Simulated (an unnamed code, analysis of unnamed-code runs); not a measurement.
# SrMgF4 (Cmc2_1): the host for defect calculations, part 4 of 4

Before any defect goes in: SrMgF4 (Cmc2_1) at rest, and how it screens a charge.

unnamed code; plane-wave PAW DFT, PBEsol; relaxation of the host's cell and atoms (the session's first sound run).

So far. Step 3 (Dielectric tensors of the host): The principal values of the electronic dielectric tensor are 2.16, 2.21 and 2.24. The principal values of the static dielectric tensor are 7.57, 8.17 and 17.43.

### 7. Defect free supercell relaxed from displaced atoms

This step: plane-wave PAW DFT, PBEsol; relaxation of the defect-free supercell from random displacements, a test of the host's stability (unnamed code).

pristine.rattled/input.yaml reads:

```yaml
crystal:
  lattice:
    - [11.7886231744, 0.0, 0.0]
    - [0.0, 0.0, -11.2108873891]
    - [-1.9647705291, 7.240989046, 0.0]
  atoms:
    - { symbol: Sr, position: [0.2199269331, 0.4803588708, 0.3195615986] }
    - { symbol: Sr, position: [0.1134064002, 0.2303588708, 0.6804384014] }
    - { symbol: Mg, position: [0.0279954745, 0.2025373456, 0.1679728471] }
    - { symbol: Mg, position: [0.3053378588, 0.4525373456, 0.8320271529] }
    - { symbol: F, position: [0.053794525, 0.345915896, 0.32276715] }
    - { symbol: F, position: [0.2795388083, 0.095915896, 0.67723285] }
    - { symbol: F, position: [0.3215843667, 0.2831784404, 0.9295062003] }
    - { symbol: F, position: [0.0117489666, 0.0331784404, 0.0704937997] }
    - { symbol: F, position: [0.067378176, 0.1063861089, 0.4042690559] }
    - { symbol: F, position: [0.2659551573, 0.3563861089, 0.5957309441] }
    - { symbol: F, position: [0.1952760841, 0.1901328384, 0.1716565046] }
    - { symbol: F, position: [0.1380572492, 0.4401328384, 0.8283434954] }
    - { symbol: Sr, position: [0.2199269331, 0.9803588708, 0.3195615986] }
    - { symbol: Sr, position: [0.1134064002, 0.7303588707, 0.6804384014] }
    - { symbol: Mg, position: [0.0279954745, 0.7025373456, 0.1679728471] }
    - { symbol: Mg, position: [0.3053378588, 0.9525373456, 0.8320271529] }
    - { symbol: F, position: [0.053794525, 0.845915896, 0.32276715] }
    - { symbol: F, position: [0.2795388083, 0.595915896, 0.67723285] }
    - { symbol: F, position: [0.3215843667, 0.7831784404, 0.9295062003] }
    - { symbol: F, position: [0.0117489666, 0.5331784404, 0.0704937997] }
    - { symbol: F, position: [0.067378176, 0.6063861089, 0.4042690559] }
    - { symbol: F, position: [0.2659551573, 0.8563861089, 0.5957309441] }
    - { symbol: F, position: [0.1952760841, 0.6901328384, 0.1716565046] }
    - { symbol: F, position: [0.1380572492, 0.9401328384, 0.8283434954] }
    - { symbol: Sr, position: [0.5532602664, 0.4803588708, 0.3195615986] }
    - { symbol: Sr, position: [0.4467397336, 0.2303588708, 0.6804384014] }
    - { symbol: Mg, position: [0.3613288078, 0.2025373456, 0.1679728471] }
    - { symbol: Mg, position: [0.6386711922, 0.4525373456, 0.8320271529] }
    - { symbol: F, position: [0.3871278583, 0.345915896, 0.32276715] }
    - { symbol: F, position: [0.6128721417, 0.095915896, 0.67723285] }
    - { symbol: F, position: [0.6549177001, 0.2831784404, 0.9295062003] }
    - { symbol: F, position: [0.3450822999, 0.0331784404, 0.0704937997] }
    - { symbol: F, position: [0.4007115093, 0.1063861089, 0.4042690559] }
    - { symbol: F, position: [0.5992884907, 0.3563861089, 0.5957309441] }
    - { symbol: F, position: [0.5286094174, 0.1901328384, 0.1716565046] }
    - { symbol: F, position: [0.4713905826, 0.4401328384, 0.8283434954] }
    - { symbol: Sr, position: [0.5532602664, 0.9803588708, 0.3195615986] }
    - { symbol: Sr, position: [0.4467397336, 0.7303588707, 0.6804384014] }
    - { symbol: Mg, position: [0.3613288078, 0.7025373456, 0.1679728471] }
    - { symbol: Mg, position: [0.6386711922, 0.9525373456, 0.8320271529] }
    - { symbol: F, position: [0.3871278583, 0.845915896, 0.32276715] }
    - { symbol: F, position: [0.6128721417, 0.595915896, 0.67723285] }
    - { symbol: F, position: [0.6549177001, 0.7831784404, 0.9295062003] }
    - { symbol: F, position: [0.3450822999, 0.5331784404, 0.0704937997] }
    - { symbol: F, position: [0.4007115093, 0.6063861089, 0.4042690559] }
    - { symbol: F, position: [0.5992884907, 0.8563861089, 0.5957309441] }
    - { symbol: F, position: [0.5286094174, 0.6901328384, 0.1716565046] }
    - { symbol: F, position: [0.4713905826, 0.9401328384, 0.8283434954] }
    - { symbol: Sr, position: [0.8865935998, 0.4803588708, 0.3195615986] }
    - { symbol: Sr, position: [0.7800730669, 0.2303588708, 0.6804384014] }
    - { symbol: Mg, position: [0.6946621412, 0.2025373456, 0.1679728471] }
    - { symbol: Mg, position: [0.9720045255, 0.4525373456, 0.8320271529] }
    - { symbol: F, position: [0.7204611917, 0.345915896, 0.32276715] }
    - { symbol: F, position: [0.946205475, 0.095915896, 0.67723285] }
    - { symbol: F, position: [0.9882510334, 0.2831784404, 0.9295062003] }
    - { symbol: F, position: [0.6784156333, 0.0331784404, 0.0704937997] }
    - { symbol: F, position: [0.7340448427, 0.1063861089, 0.4042690559] }
    - { symbol: F, position: [0.932621824, 0.3563861089, 0.5957309441] }
    - { symbol: F, position: [0.8619427508, 0.1901328384, 0.1716565046] }
    - { symbol: F, position: [0.8047239159, 0.4401328384, 0.8283434954] }
    - { symbol: Sr, position: [0.8865935998, 0.9803588708, 0.3195615986] }
    - { symbol: Sr, position: [0.7800730669, 0.7303588707, 0.6804384014] }
    - { symbol: Mg, position: [0.6946621412, 0.7025373456, 0.1679728471] }
    - { symbol: Mg, position: [0.9720045255, 0.9525373456, 0.8320271529] }
    - { symbol: F, position: [0.7204611917, 0.845915896, 0.32276715] }
    - { symbol: F, position: [0.946205475, 0.595915896, 0.67723285] }
    - { symbol: F, position: [0.9882510334, 0.7831784404, 0.9295062003] }
    - { symbol: F, position: [0.6784156333, 0.5331784404, 0.0704937997] }
    - { symbol: F, position: [0.7340448427, 0.6063861089, 0.4042690559] }
    - { symbol: F, position: [0.932621824, 0.8563861089, 0.5957309441] }
    - { symbol: F, position: [0.8619427508, 0.6901328384, 0.1716565046] }
    - { symbol: F, position: [0.8047239159, 0.9401328384, 0.8283434954] }
basis:
  ecutwfc: 420
  xc_grid: 2
hamiltonian:
  xc: pbesol
kpoints:
  mp_grid: { grid: [1, 1, 1] }
scf:
  occupations: { method: fermi_dirac, width: 0.01 }
  max_iter: 80
output:
  forces: true
relax:
  f_tol: 0.01
  max_steps: 120
  random_displacement: { amplitude: 0.08, seed: 57 }
checkpoint:
  write: "../pristine.rattled.run"
  compress: false
  write_wavefunctions: false
  write_every: 100000
```

Run with:

```
> dft run input.yaml --threads 4 --pin off --max-ram 7536MiB --backend cpu --events-out ev --progress --plain --runs-dir out
```

Numbers of over 12 decimals in the logs are rounded to 6 here.

The program printed:

```text
[...]
Crystal: 72 atoms, lattice volume = 956.976 Å³
Basis set: ecut = 420 eV, 18745 PW (Γ), exchange–correlation on 160×150×108 points (8 copies of the dense FFT grid, shifted against one another)
Bands: 360, of which v1, the nominal top of the filled ones, is band 288 counted from 1 (287 counted from 0)
Symmetry: 1 space group operations
k-points: 1
[...]
SCF iter   1: F=—  HF=-103404.617213 eV  |F-HF|=—  |Δ(HF+E_count)|=         —  Δρ=1.38e-2  dr2=1.10e0  ethr=1.77e-3  ⟨swp⟩=7.0  Hψ=1618  notcnv=0  defer=59
[...]
SCF iter   7: F=-103404.325922 eV  HF=-103404.325922 eV  |F-HF|=1.01e-7  |Δ(HF+E_count)|=   5.32e-6  Δρ=8.09e-6  dr2=4.77e-7  ethr=4.34e-10  ⟨swp⟩=4.0  Hψ=1180  notcnv=0
SCF 1 converged in 7 iterations: F = -103404.325922 eV  dr2 = 4.77e-7
[...]
relax step   1: F+E_penalty+E_count = -103404.32592216 eV  Δ(F+E_penalty+E_count) = +0.000e0 eV  max|allowed force component| = 1.534e0 eV/Å  Δτ_max = 0.0000 Å  (7 SCF iters, dr2 threshold 2.50e-6 eV, accepted)
[...]
relax step   2: F+E_penalty+E_count = -103405.30190996 eV  Δ(F+E_penalty+E_count) = -9.760e-1 eV  max|allowed force component| = 1.186e0 eV/Å  Δτ_max = 0.1750 Å  (7 SCF iters, dr2 threshold 1.00e-4 eV, accepted)
relax step   3: F+E_penalty+E_count = -103405.99897453 eV  Δ(F+E_penalty+E_count) = -6.971e-1 eV  max|allowed force component| = 4.222e-2 eV/Å  Δτ_max = 0.1022 Å  (6 SCF iters, dr2 threshold 8.79e-5 eV, accepted)
relax step   4: F+E_penalty+E_count = -103405.99898204 eV  Δ(F+E_penalty+E_count) = -7.511e-6 eV  max|allowed force component| = 4.236e-2 eV/Å  Δτ_max = 0.0000 Å  (4 SCF iters, accepted)
relax step   5: F+E_penalty+E_count = -103406.00459043 eV  Δ(F+E_penalty+E_count) = -5.608e-3 eV  max|allowed force component| = 2.298e-2 eV/Å  Δτ_max = 0.0372 Å  (8 SCF iters, dr2 threshold 1.12e-7 eV, accepted)
relax step   6: F+E_penalty+E_count = -103406.00533679 eV  Δ(F+E_penalty+E_count) = -7.464e-4 eV  max|allowed force component| = 1.029e-2 eV/Å  Δτ_max = 0.0109 Å  (6 SCF iters, dr2 threshold 1.55e-7 eV, accepted)
SCF iter   1: F=—  HF=-103406.007237 eV  |F-HF|=—  |Δ(HF+E_count)|=         —  Δρ=2.34e-4  dr2=2.90e-4  ethr=5.57e-7  ⟨swp⟩=3.0  Hψ=650  notcnv=0  defer=67
[...]
SCF iter   5: F=-103406.005479 eV  HF=-103406.005479 eV  |F-HF|=1.55e-8  |Δ(HF+E_count)|=   1.50e-7  Δρ=2.14e-6  dr2=4.43e-8  ethr=1.74e-11  ⟨swp⟩=3.0  Hψ=1411  notcnv=0
SCF 7 converged in 5 iterations: F = -103406.005479 eV  dr2 = 4.43e-8
relax step   7: F+E_penalty+E_count = -103406.00547922 eV  Δ(F+E_penalty+E_count) = -1.424e-4 eV  max|allowed force component| = 1.922e-3 eV/Å  Δτ_max = 0.0040 Å  (5 SCF iters, accepted)
SCF converged after 5 iterations
Free energy (F): -103406.005479 eV
[...]
Internal energy: -103406.005479 eV  (E = F + TS)
E sigma→0 (E₀):  -103406.005479 eV
Fermi energy:    6.360832 eV
[...]
--- Forces (eV/Å), atoms counted from 1 ---
  atom   1  Sr     0.00113690    -0.00001044     0.00043294
  atom   2  Sr    -0.00019212     0.00012600    -0.00002583
  atom   3  Mg    -0.00034726     0.00003400    -0.00010398
  atom   4  Mg     0.00056632     0.00018928     0.00023124
  atom   5  F     -0.00060782    -0.00019703    -0.00003432
  atom   6  F      0.00045917     0.00009872    -0.00004873
  atom   7  F     -0.00013284    -0.00016865    -0.00002034
  atom   8  F      0.00015447    -0.00004435    -0.00024848
  atom   9  F     -0.00108973     0.00008323     0.00007646
  atom  10  F      0.00135234    -0.00033922    -0.00018118
  atom  11  F     -0.00007753    -0.00021326    -0.00010843
  atom  12  F      0.00010036     0.00009091     0.00000583
  atom  13  Sr     0.00084720    -0.00013719    -0.00019506
  atom  14  Sr    -0.00104537     0.00037908    -0.00004948
  atom  15  Mg    -0.00052565     0.00012624     0.00034101
  atom  16  Mg     0.00076224     0.00000525    -0.00014694
  atom  17  F     -0.00054568    -0.00019101    -0.00007964
  atom  18  F      0.00078254     0.00002384    -0.00014830
  atom  19  F     -0.00012296    -0.00007360    -0.00038750
  atom  20  F      0.00020882     0.00015168     0.00013354
  atom  21  F     -0.00146250    -0.00017287     0.00011708
  atom  22  F      0.00132215    -0.00020945     0.00021614
  atom  23  F     -0.00004458    -0.00019456    -0.00002143
  atom  24  F     -0.00032335     0.00031997    -0.00004974
  atom  25  Sr     0.00066330    -0.00007197    -0.00036812
  atom  26  Sr    -0.00067676     0.00052099     0.00025311
  atom  27  Mg     0.00019562     0.00023169     0.00022513
  atom  28  Mg    -0.00007521    -0.00026685     0.00026381
  atom  29  F     -0.00050458    -0.00001428     0.00001004
  atom  30  F      0.00064011    -0.00001773    -0.00013037
  atom  31  F      0.00047697     0.00011258    -0.00049373
  atom  32  F     -0.00036801     0.00018718     0.00021383
  atom  33  F     -0.00142054    -0.00020216     0.00008583
  atom  34  F      0.00159566     0.00005986    -0.00005495
  atom  35  F     -0.00012053    -0.00001244    -0.00001291
  atom  36  F      0.00000750     0.00004735    -0.00012761
  atom  37  Sr     0.00110127    -0.00022442     0.00042330
  atom  38  Sr    -0.00069021    -0.00019300    -0.00041919
  atom  39  Mg    -0.00023558     0.00007517     0.00004727
  atom  40  Mg     0.00025207     0.00015849    -0.00002936
[...]
atom  61  Sr     0.00000207    -0.00009417    -0.00064010
  atom  62  Sr    -0.00093826     0.00030790     0.00015024
  atom  63  Mg    -0.00026783    -0.00018270    -0.00013603
  atom  64  Mg     0.00018021    -0.00050982     0.00006037
  atom  65  F     -0.00059443    -0.00031764     0.00023571
  atom  66  F      0.00059628     0.00037845     0.00009257
  atom  67  F      0.00019113     0.00013827    -0.00005161
  atom  68  F     -0.00026320     0.00025904    -0.00022060
  atom  69  F     -0.00171001     0.00041302     0.00000567
  atom  70  F      0.00157051     0.00009663     0.00008954
  atom  71  F      0.00016508    -0.00044465     0.00027879
  atom  72  F      0.00015371     0.00008265     0.00000317
  max |Σ_I F_I| component: 3.29e-5 eV/Å
--- Relaxed structure (7 steps of the walk, 7 accepted, 0 SCFs on fresh bases) ---
  F+E_penalty+E_count = -103406.00547922 eV   max|allowed force component| = 1.922e-3 eV/Å
  atoms:
    - { symbol: Sr, position: [0.219619, 0.479768, 0.319211] }
    - { symbol: Sr, position: [0.113279, 0.229747, 0.680049] }
    - { symbol: Mg, position: [0.027824, 0.201872, 0.167515] }
    - { symbol: Mg, position: [0.305070, 0.451886, 0.831693] }
    - { symbol: F, position: [0.053571, 0.345271, 0.322262] }
    - { symbol: F, position: [0.279313, 0.095256, 0.676904] }
    - { symbol: F, position: [0.321299, 0.282322, 0.928909] }
    - { symbol: F, position: [0.011641, 0.032255, 0.070371] }
    - { symbol: F, position: [0.067411, 0.105877, 0.404024] }
    - { symbol: F, position: [0.265438, 0.355874, 0.595208] }
    - { symbol: F, position: [0.195071, 0.189415, 0.171090] }
    - { symbol: F, position: [0.137822, 0.439493, 0.828118] }
    - { symbol: Sr, position: [0.219627, 0.979747, 0.319219] }
    - { symbol: Sr, position: [0.113296, 0.729748, 0.680007] }
    - { symbol: Mg, position: [0.027828, 0.701897, 0.167530] }
    - { symbol: Mg, position: [0.305090, 0.951870, 0.831696] }
    - { symbol: F, position: [0.053636, 0.845251, 0.322363] }
    - { symbol: F, position: [0.279311, 0.595244, 0.676874] }
    - { symbol: F, position: [0.321277, 0.782263, 0.928856] }
    - { symbol: F, position: [0.011543, 0.532351, 0.070285] }
    - { symbol: F, position: [0.067485, 0.605873, 0.404029] }
    - { symbol: F, position: [0.265484, 0.855859, 0.595197] }
    - { symbol: F, position: [0.195072, 0.689437, 0.171068] }
    - { symbol: F, position: [0.137851, 0.939411, 0.828167] }
    - { symbol: Sr, position: [0.552929, 0.479675, 0.319037] }
    - { symbol: Sr, position: [0.446622, 0.229769, 0.680021] }
    - { symbol: Mg, position: [0.361143, 0.201889, 0.167532] }
    - { symbol: Mg, position: [0.638442, 0.451865, 0.831696] }
    - { symbol: F, position: [0.386901, 0.345261, 0.322330] }
    - { symbol: F, position: [0.612632, 0.095245, 0.676853] }
    - { symbol: F, position: [0.654543, 0.282259, 0.928827] }
    - { symbol: F, position: [0.344953, 0.032345, 0.070294] }
    - { symbol: F, position: [0.400796, 0.105887, 0.404042] }
    - { symbol: F, position: [0.598774, 0.355894, 0.595157] }
    - { symbol: F, position: [0.528414, 0.189495, 0.171137] }
    - { symbol: F, position: [0.471187, 0.439486, 0.828249] }
    - { symbol: Sr, position: [0.552947, 0.979798, 0.319237] }
    - { symbol: Sr, position: [0.446663, 0.729681, 0.680206] }
    - { symbol: Mg, position: [0.361161, 0.701874, 0.167527] }
    - { symbol: Mg, position: [0.638401, 0.951886, 0.831687] }
    - { symbol: F, position: [0.386930, 0.845298, 0.322156] }
    - { symbol: F, position: [0.612713, 0.595288, 0.677067] }
    - { symbol: F, position: [0.654708, 0.782341, 0.928943] }
    - { symbol: F, position: [0.344879, 0.532276, 0.070358] }
    - { symbol: F, position: [0.400879, 0.605890, 0.404053] }
    - { symbol: F, position: [0.598711, 0.855869, 0.595211] }
    - { symbol: F, position: [0.528362, 0.689351, 0.170791] }
    - { symbol: F, position: [0.471180, 0.939414, 0.828248] }
    - { symbol: Sr, position: [0.886280, 0.479782, 0.319193] }
    - { symbol: Sr, position: [0.779986, 0.229709, 0.680086] }
    - { symbol: Mg, position: [0.694498, 0.201866, 0.167500] }
    - { symbol: Mg, position: [0.971743, 0.451895, 0.831665] }
    - { symbol: F, position: [0.720283, 0.345257, 0.322209] }
    - { symbol: F, position: [0.946014, 0.095288, 0.677042] }
    - { symbol: F, position: [0.988075, 0.282317, 0.928896] }
    - { symbol: F, position: [0.678213, 0.032285, 0.070341] }
    - { symbol: F, position: [0.734206, 0.105876, 0.404017] }
    - { symbol: F, position: [0.932087, 0.355875, 0.595168] }
    - { symbol: F, position: [0.861698, 0.189378, 0.170784] }
    - { symbol: F, position: [0.804528, 0.439324, 0.828234] }
    - { symbol: Sr, position: [0.886268, 0.979673, 0.319034] }
    - { symbol: Sr, position: [0.779934, 0.729800, 0.679937] }
    - { symbol: Mg, position: [0.694485, 0.701879, 0.167535] }
    - { symbol: Mg, position: [0.971764, 0.951879, 0.831700] }
    - { symbol: F, position: [0.720211, 0.845241, 0.322393] }
    - { symbol: F, position: [0.945937, 0.595270, 0.676847] }
    - { symbol: F, position: [0.987939, 0.782305, 0.928878] }
    - { symbol: F, position: [0.678376, 0.532295, 0.070325] }
    - { symbol: F, position: [0.734073, 0.605857, 0.404002] }
    - { symbol: F, position: [0.932104, 0.855909, 0.595166] }
    - { symbol: F, position: [0.861764, 0.689549, 0.171237] }
    - { symbol: F, position: [0.804502, 0.939491, 0.828176] }
```

Wall time 37 s (4 threads of AMD EPYC 7R32 (Zen 2), shared host); peak memory 1.4 GiB.

Relaxation path:

```tsv
step	energy less that of the first step (eV)	largest force component (eV/Å)
1	0.0000	1.5336
2	-0.9760	1.1857
3	-1.6731	0.0422
4	-1.6731	0.0424
5	-1.6787	0.0230
6	-1.6794	0.0103
7	-1.6796	0.0019
```

The relaxation ends 23 meV an atom lower than the displaced start, with a largest force component of 0.0019 eV/Å.

### 8. Results

```json
{
  "primitive cell vectors, lengths": "7.503, 7.503, 5.605 Å",
  "electronic dielectric constant": "principal values (2.16, 2.21, 2.24)",
  "static dielectric constant": "principal values (7.57, 8.17, 17.43)",
  "gap on the k-mesh of the response run (PBEsol)": "6.80 eV",
  "supercell relaxed in its symmetry less the displaced and relaxed one": "0.000 eV",
  "energy an atom at the zone centre alone less that on the dense mesh": "0.001 eV"
}
```

**Reading.** Step 7: The energy fell by 1.680 eV from the randomly displaced start; the atoms end within 0.005 Å of the sites as typed, once the mean shift is taken out. The displaced cell ends within 0.01 eV of the symmetric one relaxed in its symmetry, so no lower structure shows in this supercell. The k-mesh can miss the band edges, so this gap is an upper bound at this level. All at zero temperature.

[Logs are printed without paths, hosts, clocks, repeated set-up lines and the standing remarks that a program may print on its own settings, such as how far it seeks lower states.]

[Hosts, paths, dates, database ids (printed as entryN), source tags and the programs' standing remarks are cut or masked in the printed files.]

[Runs of the host that timed out are not shown.]

[For some hosts the program warned that the k-mesh of the response run may be too coarse for force constants and the static dielectric constant; such warnings are not always shown.]
